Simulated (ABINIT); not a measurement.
**Converging GW for WO3 (P6/mmm) in ABINIT**

What does each rung of G0W0 on WO3 (P6/mmm) cost, and what does it buy?

Calculated with ABINIT 10.8.3; PBEsol and many-body steps on it, plane waves.

Most raw output is cut from this account.

### 1. Set-up

It takes space group P6/mmm (No. 191, hexagonal). Conventional cell: a = 7.298 Å, b = 7.298 Å, c = 3.899 Å, α = 90.00°, β = 90.00°, γ = 120.00°. Nearest to W lie 6 O at 1.89 to 1.95 Å. O has 2 W at 1.95 Å nearest. O has 2 W at 1.89 Å nearest. Farther neighbours and most contacts between anions are not listed.

The cell and positions come from the Crystallography Open Database and are kept as given unless a step says otherwise. Spin-orbit coupling is left out unless a step names it.

### 2. Empty states on the mesh, 3×3×4 mesh, 456 bands

This step: ABINIT 10.8.3; DFT, PBEsol, plane waves, norm-conserving pseudopotentials.

The sums over transitions need many empty states on a uniform mesh; this step solves for them.

Contents of run.abi:

```
acell 3*1.0 Angstrom
rprim 
  7.297999999989 0.000000000003 0.000000000000
  -3.648999999997 6.320253396808 0.000000000000
  0.000000000000 0.000000000000 3.899000000000
ntypat 2
znucl 74 8
natom 12
typat 1 1 1 2 2 2 2 2 2 2 2 2
xred 
  0.500000000000 0.000000000000 0.000000000000
  0.500000000000 0.500000000000 0.000000000000
  0.000000000000 0.500000000000 0.000000000000
  0.500000000000 0.000000000000 0.500000000000
  0.500000000000 0.500000000000 0.500000000000
  0.000000000000 0.500000000000 0.500000000000
  0.212000000000 0.424000000000 0.000000000000
  0.788000000000 0.212000000000 0.000000000000
  0.576000000000 0.788000000000 0.000000000000
  0.788000000000 0.576000000000 0.000000000000
  0.212000000000 0.788000000000 0.000000000000
  0.424000000000 0.212000000000 0.000000000000
pp_dirpath "pseudos"
pseudos "W.upf, O.upf"
ecut 36
ngkpt 3 3 4
nshiftk 1
shiftk 0 0 0
kptopt 1
chksymbreak 0
iscf -2
irdden 1
istwfk *1
nband 456
nbdbuf 40
tolwfr 1e-09
nstep 60
prtvol 0
indata_prefix "in"
outdata_prefix "out"
tmpdata_prefix "tmp"
```

On the command line:

```console
$ OMP_NUM_THREADS=1 mpirun -n 4 abinit run.abi > log
```

Elapsed: 29 min, on 4 MPI ranks of Arm Neoverse V1, shared host; peak memory 1.3 GiB; 1.9 h of CPU time.

Numbers from this step:

| Item | Value |
| --- | --- |
| gap | 0.5521 eV |
| k of the valence top | 0, 0, 0.5 |
| k of the conduction bottom | 0, 0, 0 |
| least direct gap | 1.431 eV |
| k points computed | 9 |
| lowest point of the top converged band, above the valence top | 87.8272 eV |

On this mesh the gap is 0.552 eV.

The density comes from a self-consistent run that is not shown.

### 3. Screening, 3×3×4 mesh, 94 bands, screening to 37.6 eV

The RPA dielectric matrix is built and inverted for each q.

This step: RPA screening on PBEsol, plane waves, norm-conserving pseudopotentials.

Edit run.abi of step 2 so:

```diff
@@ -30,10 +30,11 @@
 chksymbreak 0
-iscf -2
-irdden 1
 istwfk *1
-nband 456
-nbdbuf 40
-tolwfr 1e-09
-nstep 60
-prtvol 0
+occopt 1
+irdwfk 1
+optdriver 3
+nband 94
+ecuteps 1.38
+inclvkb 2
+awtr 1
+symchi 1
 indata_prefix "in"
```

Elapsed: 2.6 min, on 4 MPI ranks; peak memory 3.4 GiB.

Numbers from this step:

- ε∞ with local fields, on this mesh, along the program's q direction: 13.21
- the same without local fields: 13.66
- plasma frequency: 27.13 eV
- plane waves in the screening matrix: 99

Local fields lower ε∞ by 3 %. On a Γ-centred mesh this coarse the value itself is usually too large, while a short band sum pulls it down.

### 4. 94 bands, 37.6 eV

The self-energy is evaluated for the states that the input lists, and the levels follow from it, in one-shot runs by the linearised quasiparticle equation.

This step: G0W0 on PBEsol, plane waves, norm-conserving pseudopotentials.

Edit run.abi of step 3 so:

```diff
@@ -33,8 +33,17 @@
 irdwfk 1
-optdriver 3
+optdriver 4
 nband 94
+gwcalctyp 0
+ecutsigx 36
+symsigma 1
+nkptgw 2
+kptgw 
+  0.0000000000 0.0000000000 0.5000000000
+  0.0000000000 0.0000000000 0.0000000000
+bdgw 
+  47 50
+  47 51
 ecuteps 1.38
-inclvkb 2
-awtr 1
-symchi 1
+irdscr 1
+ppmodel 1
 indata_prefix "in"
```

Run time: 8.9 s. Hardware: 4 MPI ranks; peak memory 2.4 GiB; 35 s of CPU time.

Numbers from this step:

```
G0W0 gap on the points computed              : 2.071 eV
starting gap on the mesh                     : 0.5521 eV
k of the valence top                         : 0, 0, 0.5
k of the conduction bottom                   : 0, 0, 0
Z at the valence top                         : 0.741
Z at the conduction bottom                   : 0.804
least direct G0W0 gap on the computed points : 3.033 eV
```

The gap on the mesh goes from 0.55 eV to 2.07 eV, a correction of +1.52 eV.

### 5. Screening, 3×3×4 mesh, 121 bands, screening to 50.9 eV

This step: RPA screening on PBEsol, plane waves, norm-conserving pseudopotentials.

Edit run.abi of step 4 so:

```diff
@@ -33,17 +33,8 @@
 irdwfk 1
-optdriver 4
-nband 94
-gwcalctyp 0
-ecutsigx 36
-symsigma 1
-nkptgw 2
-kptgw 
-  0.0000000000 0.0000000000 0.5000000000
-  0.0000000000 0.0000000000 0.0000000000
-bdgw 
-  47 50
-  47 51
-ecuteps 1.38
-irdscr 1
-ppmodel 1
+optdriver 3
+nband 121
+ecuteps 1.87
+inclvkb 2
+awtr 1
+symchi 1
 indata_prefix "in"
```

Run time: 4 min. Hardware: 4 MPI ranks; peak memory 3.5 GiB.

This step gave:

* ε∞ with local fields, on this mesh, along the program's q direction: 13.26
* the same without local fields: 13.76
* plasma frequency: 27.13 eV
* plane waves in the screening matrix: 155

### 6. 121 bands, 50.9 eV

This step: G0W0 on PBEsol, plane waves, norm-conserving pseudopotentials.

Edit run.abi of step 5 so:

```diff
@@ -33,8 +33,17 @@
 irdwfk 1
-optdriver 3
+optdriver 4
 nband 121
+gwcalctyp 0
+ecutsigx 36
+symsigma 1
+nkptgw 2
+kptgw 
+  0.0000000000 0.0000000000 0.5000000000
+  0.0000000000 0.0000000000 0.0000000000
+bdgw 
+  47 50
+  47 51
 ecuteps 1.87
-inclvkb 2
-awtr 1
-symchi 1
+irdscr 1
+ppmodel 1
 indata_prefix "in"
```

Run time: 11 s. Hardware: 4 MPI ranks; peak memory 2.5 GiB; 44 s of CPU time.

This step gave:

| Quantity | Value |
| --- | --- |
| G0W0 gap on the points computed | 1.784 eV |
| starting gap on the mesh | 0.5521 eV |
| k of the valence top | 0, 0, 0.5 |
| k of the conduction bottom | 0, 0, 0 |
| Z at the valence top | 0.744 |
| Z at the conduction bottom | 0.809 |
| least direct G0W0 gap on the computed points | 2.728 eV |

Against G0W0 in ABINIT (3×3×4 mesh, 94 bands, screening to 37.6 eV, Godby-Needs plasmon pole), the gap moves by −0.287 eV.

### 7. Screening, 3×3×4 mesh, 159 bands, screening to 67.5 eV

This step: RPA screening on PBEsol, plane waves, norm-conserving pseudopotentials.

Edit run.abi of step 6 so:

```diff
@@ -33,17 +33,8 @@
 irdwfk 1
-optdriver 4
-nband 121
-gwcalctyp 0
-ecutsigx 36
-symsigma 1
-nkptgw 2
-kptgw 
-  0.0000000000 0.0000000000 0.5000000000
-  0.0000000000 0.0000000000 0.0000000000
-bdgw 
-  47 50
-  47 51
-ecuteps 1.87
-irdscr 1
-ppmodel 1
+optdriver 3
+nband 159
+ecuteps 2.48
+inclvkb 2
+awtr 1
+symchi 1
 indata_prefix "in"
```

Elapsed: 6.6 min, on 4 MPI ranks; peak memory 4.1 GiB; 26 min of CPU time.

This step gave:

* ε∞ with local fields, on this mesh, along the program's q direction: 13.29
* the same without local fields: 13.80
* plasma frequency: 27.13 eV
* plane waves in the screening matrix: 233

### 8. 159 bands, 67.5 eV

This step: G0W0 on PBEsol, plane waves, norm-conserving pseudopotentials.

Edit run.abi of step 7 so:

```diff
@@ -33,8 +33,17 @@
 irdwfk 1
-optdriver 3
+optdriver 4
 nband 159
+gwcalctyp 0
+ecutsigx 36
+symsigma 1
+nkptgw 2
+kptgw 
+  0.0000000000 0.0000000000 0.5000000000
+  0.0000000000 0.0000000000 0.0000000000
+bdgw 
+  47 50
+  47 51
 ecuteps 2.48
-inclvkb 2
-awtr 1
-symchi 1
+irdscr 1
+ppmodel 1
 indata_prefix "in"
```

Wall time 17 s (4 MPI ranks); peak memory 2.6 GiB; 67 s of CPU time.

This step gave:

- G0W0 gap on the points computed: 1.599 eV
- starting gap on the mesh: 0.5521 eV
- k of the valence top: 0, 0, 0.5
- k of the conduction bottom: 0, 0, 0
- least direct G0W0 gap on the computed points: 2.545 eV

Against G0W0 in ABINIT (3×3×4 mesh, 121 bands, screening to 50.9 eV, Godby-Needs plasmon pole), the gap moves by −0.185 eV.

### 9. Screening, 3×3×4 mesh, 219 bands, screening to 89.8 eV

This step: RPA screening on PBEsol, plane waves, norm-conserving pseudopotentials.

Edit run.abi of step 8 so:

```diff
@@ -33,17 +33,8 @@
 irdwfk 1
-optdriver 4
-nband 159
-gwcalctyp 0
-ecutsigx 36
-symsigma 1
-nkptgw 2
-kptgw 
-  0.0000000000 0.0000000000 0.5000000000
-  0.0000000000 0.0000000000 0.0000000000
-bdgw 
-  47 50
-  47 51
-ecuteps 2.48
-irdscr 1
-ppmodel 1
+optdriver 3
+nband 219
+ecuteps 3.3
+inclvkb 2
+awtr 1
+symchi 1
 indata_prefix "in"
```

It took 11 min on 4 MPI ranks; peak memory 4.6 GiB.

This step gave:

| Quantity | Value |
| --- | --- |
| ε∞ with local fields, on this mesh, along the program's q direction | 13.29 |
| the same without local fields | 13.82 |
| plasma frequency | 27.13 eV |
| plane waves in the screening matrix | 367 |

### 10. 219 bands, 89.8 eV

This step: G0W0 on PBEsol, plane waves, norm-conserving pseudopotentials.

Edit run.abi of step 9 so:

```diff
@@ -33,8 +33,17 @@
 irdwfk 1
-optdriver 3
+optdriver 4
 nband 219
+gwcalctyp 0
+ecutsigx 36
+symsigma 1
+nkptgw 2
+kptgw 
+  0.0000000000 0.0000000000 0.5000000000
+  0.0000000000 0.0000000000 0.0000000000
+bdgw 
+  47 50
+  47 51
 ecuteps 3.3
-inclvkb 2
-awtr 1
-symchi 1
+irdscr 1
+ppmodel 1
 indata_prefix "in"
```

Elapsed: 37 s, on 4 MPI ranks; peak memory 2.9 GiB.

Numbers from this step:

```yaml
g0w0_gap_on_the_points_computed: 1.455 eV
starting_gap_on_the_mesh: 0.5521 eV
k_of_the_valence_top: 0, 0, 0.5
k_of_the_conduction_bottom: 0, 0, 0
least_direct_g0w0_gap_on_the_computed_points: 2.426 eV
```

Against G0W0 in ABINIT (3×3×4 mesh, 159 bands, screening to 67.5 eV, Godby-Needs plasmon pole), the gap moves by −0.144 eV.

### 11. Screening, 3×3×4 mesh, 302 bands, screening to 116.7 eV

This step: RPA screening on PBEsol, plane waves, norm-conserving pseudopotentials.

Edit run.abi of step 10 so:

```diff
@@ -33,17 +33,8 @@
 irdwfk 1
-optdriver 4
-nband 219
-gwcalctyp 0
-ecutsigx 36
-symsigma 1
-nkptgw 2
-kptgw 
-  0.0000000000 0.0000000000 0.5000000000
-  0.0000000000 0.0000000000 0.0000000000
-bdgw 
-  47 50
-  47 51
-ecuteps 3.3
-irdscr 1
-ppmodel 1
+optdriver 3
+nband 302
+ecuteps 4.29
+inclvkb 2
+awtr 1
+symchi 1
 indata_prefix "in"
```

The job ended after 22 min (4 MPI ranks; peak memory 5.6 GiB).

Numbers from this step:

```
ε∞ with local fields, on this mesh, along the program's q direction : 13.22
the same without local fields                                       : 13.83
plasma frequency                                                    : 27.13 eV
plane waves in the screening matrix                                 : 547
```

### 12. 302 bands, 116.7 eV

This step: G0W0 on PBEsol, plane waves, norm-conserving pseudopotentials.

Edit run.abi of step 11 so:

```diff
@@ -33,8 +33,17 @@
 irdwfk 1
-optdriver 3
+optdriver 4
 nband 302
+gwcalctyp 0
+ecutsigx 36
+symsigma 1
+nkptgw 2
+kptgw 
+  0.0000000000 0.0000000000 0.5000000000
+  0.0000000000 0.0000000000 0.0000000000
+bdgw 
+  47 50
+  47 51
 ecuteps 4.29
-inclvkb 2
-awtr 1
-symchi 1
+irdscr 1
+ppmodel 1
 indata_prefix "in"
```

Wall time 95 s (4 MPI ranks); peak memory 3.9 GiB.

Numbers from this step:

```
G0W0 gap on the points computed              : 1.377 eV
starting gap on the mesh                     : 0.5521 eV
k of the valence top                         : 0, 0, 0.5
k of the conduction bottom                   : 0, 0, 0
least direct G0W0 gap on the computed points : 2.344 eV
```

Against G0W0 in ABINIT (3×3×4 mesh, 219 bands, screening to 89.8 eV, Godby-Needs plasmon pole), the gap moves by −0.078 eV.

### 13. Side by side

Times are wall times on 4 MPI ranks of Arm Neoverse V1, shared host, good to a factor of about two. A run's time includes the screening step that it read.

```csv
run,mesh,bands,screening cutoff (eV),DFT gap (eV),gap on the mesh (eV),direct (eV),ε∞ used,time
"94 bands, 37.6 eV",3×3×4,94,37.6,0.552,2.071,3.033,13.21,2.7 min
"121 bands, 50.9 eV",3×3×4,121,50.9,0.552,1.784,2.728,13.26,4.2 min
"159 bands, 67.5 eV",3×3×4,159,67.5,0.552,1.599,2.545,13.29,6.9 min
"219 bands, 89.8 eV",3×3×4,219,89.8,0.552,1.455,2.426,13.29,12 min
"302 bands, 116.7 eV",3×3×4,302,116.7,0.552,1.377,2.344,13.22,24 min
```

### 14. What came out

| Quantity | Value |
| --- | --- |
| 94 bands, 37.6 eV | 2.071 eV |
| 121 bands, 50.9 eV | 1.784 eV |
| 159 bands, 67.5 eV | 1.599 eV |
| 219 bands, 89.8 eV | 1.455 eV |
| 302 bands, 116.7 eV | 1.377 eV |
| known limits | not at the basis limit; no spin-orbit coupling; coarse k mesh |

From the first rung to the last the gap moves by −0.69 eV for 8.7 times the time. In the G0W0 runs levels were corrected at 2 k points alone, so a gap called «on the mesh» is the least over those, and an edge elsewhere would be missed. The 3×3×4 mesh is coarse for this cell, which bears on the long-range parts of exchange and screening. The many-body steps are scalar-relativistic: spin-orbit coupling is not in them.

[Paths, hosts, dates, memory and timing lines, banners, echoed tables and standing remarks are left out of the program output.]

[Logs are printed without paths, hosts, clocks, repeated set-up lines and the standing remarks that a program may print on its own settings, such as how far it seeks lower states.]

[Runs of the session that timed out or met a known fault of the program may be left out.]

[Hosts, paths, dates, database ids (printed as entryN), source tags and the programs' standing remarks are cut or masked in the printed files.]

[G0W0 gaps are taken among the corrected bands and points alone; a level outside them can change the order at an edge.]

[Where the unnamed code stands beside ABINIT at settings called matched, ABINIT's density can come from a denser mesh and the files from another edition; pairs whose starting gaps differed by over 0.03 eV were left out, so agreement reads better than it is.]
